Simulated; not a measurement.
## Formation energy and levels of the self-interstitial F_i (4-fold void) in BaSnF6 (R-3)

Charge states of F_i (4-fold void) in BaSnF6 (R-3), set against the band edges. Model: a cell of 64 host atoms with 1 F put in.

Calculated with an electronic-structure code; place-levels on PBEsol runs: charge-transition levels and formation energies with image-charge correction and potential alignment at the atomic sites.

### 1. Set-up

The cell holds 65 atoms: 8 Ba, 8 Sn and 49 F. Cell: a = 9.874 Å, b = 9.874 Å, c = 9.874 Å, α = 97.5°, β = 97.5°, γ = 97.5°. It derives from BaSnF6 (space group R-3). Nearest the centre at fractional (0.116, 0.167, 0.471): F65 at 0.00 Å, F16 at 1.90 Å, F3 at 1.94 Å, Ba9 at 1.96 Å, F12 at 1.99 Å, F37 at 2.23 Å, F6 at 2.28 Å, Sn2 at 2.84 Å.

As a file:

```xyz
65
Lattice="7.4210 4.2845 4.9054 -7.4210 4.2845 4.9054 0.0000 -8.5691 4.9054" Properties=species:S:1:pos:R:3 pbc="T T T"
Ba    0.0000    0.0000    0.0000
Sn    0.0000    0.0000    3.6791
F     0.3280   -1.5173    2.4463
F     1.1500    1.0427    2.4463
F     1.4780   -0.4746    4.9118
F    -1.1500   -1.0427    4.9118
F    -0.3280    1.5173    4.9118
F    -1.4780    0.4746    2.4463
Ba    0.0000   -4.2845    2.4527
Sn    0.0000   -4.2845    6.1318
F     0.3280   -5.8018    4.8990
F     1.1500   -3.2418    4.8990
F     1.4780   -4.7591    7.3646
F    -1.1500   -5.3272    7.3646
F    -0.3280   -2.7673    7.3646
F    -1.4780   -3.8100    4.8990
Ba   -3.7105    2.1423    2.4527
Sn   -3.7105    2.1423    6.1318
F    -3.3825    0.6250    4.8990
F    -2.5605    3.1850    4.8990
F    -2.2325    1.6677    7.3646
F    -4.8605    1.0996    7.3646
F    -4.0385    3.6596    7.3646
F    -5.1885    2.6168    4.8990
Ba   -3.7105   -2.1423    4.9054
Sn   -3.7105   -2.1423    8.5845
F    -3.3825   -3.6596    7.3518
F    -2.5605   -1.0996    7.3518
F    -2.2325   -2.6168    9.8173
F    -4.8605   -3.1850    9.8173
F    -4.0385   -0.6250    9.8173
F    -5.1885   -1.6677    7.3518
Ba    3.7105    2.1423    2.4527
Sn    3.7105    2.1423    6.1318
F     4.0385    0.6250    4.8990
F     4.8605    3.1850    4.8990
F     5.1885    1.6677    7.3646
F     2.5605    1.0996    7.3646
F     3.3825    3.6596    7.3646
F     2.2325    2.6168    4.8990
Ba    3.7105   -2.1423    4.9054
Sn    3.7105   -2.1423    8.5845
F     4.0385   -3.6596    7.3518
F     4.8605   -1.0996    7.3518
F     5.1885   -2.6168    9.8173
F     2.5605   -3.1850    9.8173
F     3.3825   -0.6250    9.8173
F     2.2325   -1.6677    7.3518
Ba    0.0000    4.2845    4.9054
Sn    0.0000    4.2845    8.5845
F     0.3280    2.7673    7.3518
F     1.1500    5.3272    7.3518
F     1.4780    3.8100    9.8173
F    -1.1500    3.2418    9.8173
F    -0.3280    5.8018    9.8173
F    -1.4780    4.7591    7.3518
Ba    0.0000    0.0000    7.3582
Sn    0.0000    0.0000   11.0372
F     0.3280   -1.5173    9.8045
F     1.1500    1.0427    9.8045
F     1.4780   -0.4746   12.2700
F    -1.1500   -1.0427   12.2700
F    -0.3280    1.5173   12.2700
F    -1.4780    0.4746    9.8045
F    -0.3833   -2.8184    3.6973
```

The host's dielectric constants go in as inputs: (2.44, 2.44, 2.55) for the electrons alone, (10.54, 10.54, 10.08) with the ions, from a response run on this crystal (DFPT, PBEsol) at that run's own cell.

The cell's shortest repeat is 9.9 Å.

### 2. The runs of each charge state

Levels follow from differences of total energies between charge states, each relaxed by itself.

Each atom starts 0.05 Å or so off its site in a random direction. Forces are taken at one point at (¼, ¼, ¼). The cell holds 1 electron more than the neutral one, with a uniform background that keeps it neutral on the whole.

The sampling was tested on the host first: at the k-points planned (1x1x1 shifted 0.25 0.25 0.25) its energy lies 0.000 eV an atom from the dense-mesh value, under the bound of 0.02 eV set for this test; that bounds the host's error, not the defect's.

One of the inputs; charge, spin and start change from state to state.

Input file qm1.relax/input.yaml:

```yaml
crystal:
  lattice:
    - [3.71051528, 2.14226698, 2.45272063]
    - [-3.71051528, 2.14226698, 2.45272063]
    - [0.0, -4.28453401, 2.45272058]
  atoms:
    - { symbol: Ba, position: [0.0, 0.0, 0.0] }
    - { symbol: Sn, position: [0.5, 0.5, 0.5] }
    - { symbol: F, position: [0.25862019, 0.17021854, 0.56854978] }
    - { symbol: F, position: [0.56854978, 0.25862019, 0.17021854] }
    - { symbol: F, position: [0.82978146, 0.43145022, 0.74137981] }
    - { symbol: F, position: [0.43145022, 0.74137981, 0.82978146] }
    - { symbol: F, position: [0.74137981, 0.82978146, 0.43145022] }
    - { symbol: F, position: [0.17021854, 0.56854978, 0.25862019] }
  supercell: [2, 2, 2]
  defects:
    - { interstitial: { symbol: F, position: [0.11578, 0.167432, 0.470505] } }
total_charge: -1
basis:
  ecutwfc: 420
  xc_grid: 2
hamiltonian:
  xc: pbesol
kpoints:
  mp_grid: { grid: [1, 1, 1], shift: [0.25, 0.25, 0.25] }
scf:
  occupations: { method: fixed }
  max_iter: 100
output:
  forces: true
  charged_corrections:
    epsilon: [2.44, 2.44, 2.55]
    static_epsilon: [10.54, 10.54, 10.08]
relax:
  f_tol: 0.02
  max_steps: 80
  random_displacement: { amplitude: 0.05, seed: 4569 }
checkpoint:
  write: "../qm1.relax.run"
  compress: false
  write_wavefunctions: true
  write_every: 100000
```

Launch:

```sh
dft run input.yaml --threads 4 --pin off --max-ram 7536MiB --backend cpu --events-out ev --progress --plain --runs-dir out
```

Defect states can disperse in a cell of this size, so the energy is taken again at a 2×2×2 shifted mesh, on the relaxed structure.

The run of this state that the levels use, under PBEsol:

Input file qm1.point/input.yaml:

```yaml
crystal:
  checkpoint: "../qm1.relax.run"
  host: checkpoint
total_charge: -1
basis:
  ecutwfc: 420
  xc_grid: 2
hamiltonian:
  xc: pbesol
kpoints:
  mp_grid: { grid: [2, 2, 2], shift: [0.5, 0.5, 0.5] }
scf:
  occupations: { method: fermi_dirac, width: 0.01 }
  max_iter: 100
output:
  forces: true
  eigenvalues: true
  charged_corrections:
    epsilon: [2.44, 2.44, 2.55]
    static_epsilon: [10.54, 10.54, 10.08]
    defect_position: [0.11578, 0.167432, 0.470505]
  eigenstates: { localisation: true }
  populations: true
  band_densities: [{ bands: [v1, v1] }, { bands: [c1, c1] }]
  write_density: true
  write_potential: true
  volumetric_format: npy
checkpoint:
  read: "../qm1.relax.run"
  write: "../qm1.point.run"
  compress: false
  write_wavefunctions: false
  write_every: 100000
```

Relaxations under PBEsol at one point at (¼, ¼, ¼); times on 4 threads of Arm Neoverse V1, shared host:

| charge | moment (μB) | occupations | outcome | steps | largest displacement against the far atoms (Å) | time |
| --- | --- | --- | --- | --- | --- | --- |
| −1 | 0 | fixed | converged | 13 | 1.10 | 3.4 min |
| 0 | 1 | fixed | converged | 14 | 1.04 | 8.2 min |
| +1 | 0 | fixed | not converged | - | - | 93 s |
| +1 | 0 | fermi-dirac | converged | 14 | 0.48 | 5.6 min |
| +1 | 2 | fixed | converged | 16 | 0.58 | 12 min |

Single points under PBEsol at a 2×2×2 shifted mesh; times on 4 threads of Arm Neoverse V1, shared host:

| charge | moment (μB) | occupations | outcome | time |
| --- | --- | --- | --- | --- |
| −1 | 0 | fermi-dirac | converged | 2 min |
| 0 | 1 | fermi-dirac | converged | 4.3 min |
| +1 | 0 | fermi-dirac | converged | 2 min |
| +1 | 2 | fermi-dirac | converged | 4.6 min |

Distances (Å) from F65 to the nearest atoms after relaxation with PBEsol:

| charge | moment (μB) | 1. | 2. | 3. | 4. | 5. | 6. |
| --- | --- | --- | --- | --- | --- | --- | --- |
| −1 | 0 | Sn 2.01 | F 2.35 | F 2.39 | Ba 2.46 | F 2.51 | F 2.51 |
| 0 | 1 | F 1.94 | Sn 2.11 | F 2.40 | F 2.42 | Ba 2.61 | F 2.70 |
| +1 | 0 | F 1.67 | F 1.73 | F 2.37 | F 2.43 | F 2.44 | Ba 2.66 |
| +1 | 2 | F 2.03 | F 2.05 | F 2.18 | F 2.30 | F 2.65 | Ba 2.66 |

### 3. Placing the levels, PBEsol

A charged cell interacts with its images and the background, and its potential has another zero than the host's. place-levels removes the first by a point-charge model, screened by the static dielectric constant since the ions have relaxed around the charge, and the second by comparing potentials at atoms far from the defect.

The host is a run of the defect-free crystal in the same cutoffs, grids and k-points, so that basis and sampling errors cancel in part in the differences. The host is run in a cell of 8 atoms on a matching mesh. Its band edges are searched through the zone by a band path, so the gap is smaller than, or equal to, that on the mesh. Chemical potentials are energies per atom of F (F2 molecule), run with the same functional and cutoff.

Input file levels.point.yaml:

```yaml
host:
  run: host.point.run
states: [qm1.point.run, q0_M1.point.run, qp1.point.run, qp1_M2.point.run]
geometry_from:
  qm1.point.run: qm1.relax.run
  q0_M1.point.run: q0_M1.relax.run
  qp1.point.run: qp1.relax_smeared.run
  qp1_M2.point.run: qp1_M2.relax.run
  host.point.run: host.relax.run
chemical_potentials:
  F:
    energy: -797.642924
    dataset: <sha256 of the dataset>
epsilon: [2.44, 2.44, 2.55]
static_epsilon: [10.54, 10.54, 10.08]
vertical:
  - { from: qm1.point.run, to: qm1.point_neutral.run }
  - { from: qp1.point.run, to: qp1.point_neutral.run }
  - { from: qp1_M2.point.run, to: qp1_M2.point_neutral.run }
```

Launch:

```sh
dft place-levels levels.point.yaml -- --threads 4 --pin off --max-ram 7536MiB
```

Numbers of over 12 decimals in the logs are rounded to 6 here.

Log:

```text
[... repeated set-up lines and file paths are left out, and long positions are rounded to six places ...]
(+1/0) 0.045 eV above the valence edge, 5.204 eV under the conduction edge
(0/-1) 1.209 eV above the valence edge, 4.039 eV under the conduction edge
formation energy of charge +1: +1.201 eV with the Fermi level at the valence edge
formation energy of charge 0: +1.246 eV with the Fermi level at the valence edge
formation energy of charge -1: +2.455 eV with the Fermi level at the valence edge
vertical -1 to 0: no energy, since no alignment is typed
  the change from vertical[0].from (qm1.point.run) to vertical[0].to (qm1.point_neutral.run): by its potential at epsilon [2.44, 2.44, 2.55] it stands at 0.233 0.204 0.271, with an rms radius of about 3.1 Å (1.5 2.0 1.9 Å across the planes of the cell's [...]
vertical +1 to 0: no energy, since no alignment is typed
  the change from vertical[1].from (qp1.point.run) to vertical[1].to (qp1.point_neutral.run): by its potential at epsilon [2.44, 2.44, 2.55] it stands at 0.146 0.200 0.461, with an rms radius of about 1.7 Å (0.0 0.5 1.6 Å across the planes of the cell's [...]
vertical +1 to 0: no energy, since no alignment is typed
  the change from vertical[2].from (qp1_M2.point.run) to vertical[2].to (qp1_M2.point_neutral.run): by its spins about the atoms it stands at 0.197 0.192 0.498, with an rms radius of about 2.8 Å (1.3 1.7 1.9 Å across the planes of the cell's vectors); [...]
  edges by pbesol, gap 5.249 eV; the host is sampled to repeats of 26.05 Å
  the defect's cells are sampled to repeats of 26.05 Å, like sampling
  charge +1: -133783.6788 eV with its correction of +0.278 eV, at epsilon [10.54, 10.54, 10.08], aligned at sites: +0.0759 eV, mean over 21 atomic sites at or beyond 4.94 Å from the defect at [0.1158, 0.1674, 0.4705], with +0.012634 for the charge's moments [...]
  charge 0: +0.000 eV for its dipole among its images, +0.000 omitted
  charge -1: -133775.8221 eV with its correction of +0.093 eV, at epsilon [10.54, 10.54, 10.08], aligned at sites: +0.1091 eV, mean over 21 atomic sites at or beyond 4.94 Å from the defect at [0.1158, 0.1674, 0.4705], with +0.012195 for the charge's moments [...]
  charge +1: states[3] (qp1_M2.point.run) stands 0.181 eV higher, with a moment of 2.00 μB against 0.00
  of states[2] (qp1.point.run): the far atoms show a dipole or second moment of the defect's charge, for which the correction takes or leaves out 0.254 eV: further moments aren't read, and the relaxed atoms' own pattern can pass for one, so compare a larger [...]
  of states[1] (q0_M1.point.run): its displacements don't fall off away from the defect: farther atoms stand 0.051 Å off the host's places. [...]
  of states[0] (qm1.point.run): it parts from the run at its places by a charge that spreads by about 2 Å along one vector (1.7 Å or more is wide), by its potential at epsilon [2.44, 2.44, 2.55], taken for that of held ions (one typed too small widens it), [...]
  of states[3] (qp1_M2.point.run): it parts from the run at its places by a charge that spreads by about 1.9 Å along one vector (1.7 Å or more is wide), by the spins about the atoms, where the cell does not tell a trapped carrier from a band state. [...]
  of vertical[0].from (qm1.point.run): its displacements don't fall off away from the defect: farther atoms stand 0.079 Å off the host's places. [...]
  vertical[0].to (qm1.point_neutral.run): levels filled in part (TS 0.006 eV): its energy is of no whole electron's
  of vertical[0].to (qm1.point_neutral.run): its displacements don't fall off away from the defect: farther atoms stand 0.079 Å off the host's places. [...]
  of vertical[1].from (qp1.point.run): its displacements don't fall off away from the defect: farther atoms stand 0.074 Å off the host's places. [...]
  of vertical[1].to (qp1.point_neutral.run): its displacements don't fall off away from the defect: farther atoms stand 0.074 Å off the host's places. [...]
  of vertical[2].from (qp1_M2.point.run): its displacements don't fall off away from the defect: farther atoms stand 0.042 Å off the host's places. [...]
  of vertical[2].to (qp1_M2.point_neutral.run): its displacements don't fall off away from the defect: farther atoms stand 0.042 Å off the host's places. [...]
```

Elapsed: 0.43 s, on 4 threads of Arm Neoverse V1, shared host.

Levels between the charges placed, in eV above the valence top:

|  | gap (eV) | (+1/0) | (0/−1) |
| --- | --- | --- | --- |
| PBEsol | 5.25 | 0.04 | 1.21 |

Corrections by state:

| charge | moment (μB) | image terms and alignment (eV) | band filling (eV) | ε used | over the lowest of its charge, as the program ranks them, band filling apart (eV) |
| --- | --- | --- | --- | --- | --- |
| +1 | 0.0 | 0.278 | - | principal values (10.08, 10.54, 10.54) | 0.000 |
| 0 | 1.0 | 0.000 | - | - | 0.000 |
| −1 | 0.0 | 0.093 | - | principal values (10.08, 10.54, 10.54) | 0.000 |
| +1 | 2.0 | 0.288 | - | principal values (10.08, 10.54, 10.54) | 0.181 |

The charged structures listed were also run neutral, and place-levels reads from each pair, by the potential or the spins, how wide the charge is by which they differ; that can be the carrier of either run.

| charge | rms radius (Å) | spread where it is widest against the cell (Å) | wide from (Å) | reading |
| --- | --- | --- | --- | --- |
| +1 | 1.7 | 1.62 | 1.68 | narrow |
| −1 | 3.1 | 1.99 | 1.68 | wide |

The neutral runs of these pairs need not share the spin of the lowest neutral state, and very wide values only mean spread over the cell.

From the program's caveats on the states, each cut to its opening words:

- charge +1: the far atoms show a dipole or second moment of the defect's charge, for which the correction takes or leaves out 0.254 eV: further moments aren't read, and [...]
- charge +1: its displacements don't fall off away from the defect: farther atoms stand 0.074 Å off the host's places
- charge 0 (1 μB): its displacements don't fall off away from the defect: farther atoms stand 0.051 Å off the host's places
- charge 0 (1 μB): flagged: stability check not made
- charge −1: it parts from the run at its places by a charge that spreads by about 2 Å along one vector (1.7 Å or more is wide), by its potential at epsilon [2.44, 2.44, [...]
- charge −1: its alignment with the host at atomic sites is doubtful: a part of the defect, F at [0.1554, 0.0321, 0.1916], stands 3.00 Å off the defect's place or the [...]
- charge −1: its displacements don't fall off away from the defect: farther atoms stand 0.079 Å off the host's places
- charge +1 (2 μB): it parts from the run at its places by a charge that spreads by about 1.9 Å along one vector (1.7 Å or more is wide), by the spins about the atoms, where the [...]
- charge +1 (2 μB): the far atoms show a dipole or second moment of the defect's charge, for which the correction takes or leaves out 0.106 eV: further moments aren't read, and [...]
- charge +1 (2 μB): its displacements don't fall off away from the defect: farther atoms stand 0.042 Å off the host's places

Chemical potentials of the elements' reference phases, run alike. Formation energies (elemental references), with the Fermi level at the valence top and at the conduction bottom (gap 5.25 eV):

| charge | at valence top (eV) | at conduction bottom (eV) | correction included (eV) |
| --- | --- | --- | --- |
| +1 | 1.20 | 6.45 | 0.28 |
| 0 | 1.25 | 1.25 | 0.00 |
| −1 | 2.46 | -2.79 | 0.09 |

(Fermi level (eV), lowest formation energy (eV)): (0.00, 1.20), (0.48, 1.25), (0.95, 1.25), (1.43, 1.02), (1.91, 0.55), (2.38, 0.07), (2.86, -0.41), (3.34, -0.89), (3.82, -1.36), (4.30, -1.84), (4.77, -2.32), (5.25, -2.79)

### 4. Outcome

- gap of the host: 5.25 eV (PBEsol)
- level (plus 1/0): 0.04 eV above the valence top
- level (0/minus 1): 1.21 eV above the valence top
- lowest of the charges placed, just above the valence top (0.02 eV): +1
- lowest of the charges placed, just below the conduction bottom (0.02 eV): −1
- lowest formation energy at mid-gap of the charges run, elemental references: -0.17 eV

What this shows: Of the charges placed (−1, 0 and +1), the lowest changes at 0.04 eV (+1/0) and 1.21 eV (0/−1) above the valence top, in a gap of 5.25 eV. (+1/0) lies nearer to a band edge than the share of the finite-size correction in it (0.28 eV), and that correction holds for a localised charge alone. (+1/0) lies 0.04 eV from a band edge, less than the doubt on such levels. Charges above +1 and below −1 were not placed, so these runs say nothing of levels that involve them. States placed: +1 at 0 μB and 2 μB; 0 at 1 μB; −1 at 0 μB. Other spin states or structures, where not listed, weren't placed. At charge 0 the atom put in ends up to 1.0 Å from its starting place, so the name tells the start alone and the levels can join different sites. The program doubts the alignment of potentials for at least one state, a sign that the cell is small. What this leaves open: PBEsol makes the gap too small and tends to spread out bound carriers; where a gas molecule sets a chemical potential or the host's formation energy, its binding is uncorrected; spin–orbit coupling, which can matter with heavy atoms, is left out.

[Logs are printed without paths, hosts, clocks, repeated set-up lines and the standing remarks that a program may print on its own settings, such as how far it seeks lower states.]

[Hosts, paths, dates, database ids (printed as entryN), source tags and the programs' standing remarks are cut or masked in the printed files.]

[Where a table of states has a column of steps, it counts the stored structures, which are thinned; the runs took as many ionic steps or more.]

[A defect's name tells the site on which it was built; relaxed atoms can leave that site.]

[For some hosts the program warned that the k-mesh of the response run may be too coarse for force constants and the static dielectric constant; such warnings are not shown here.]
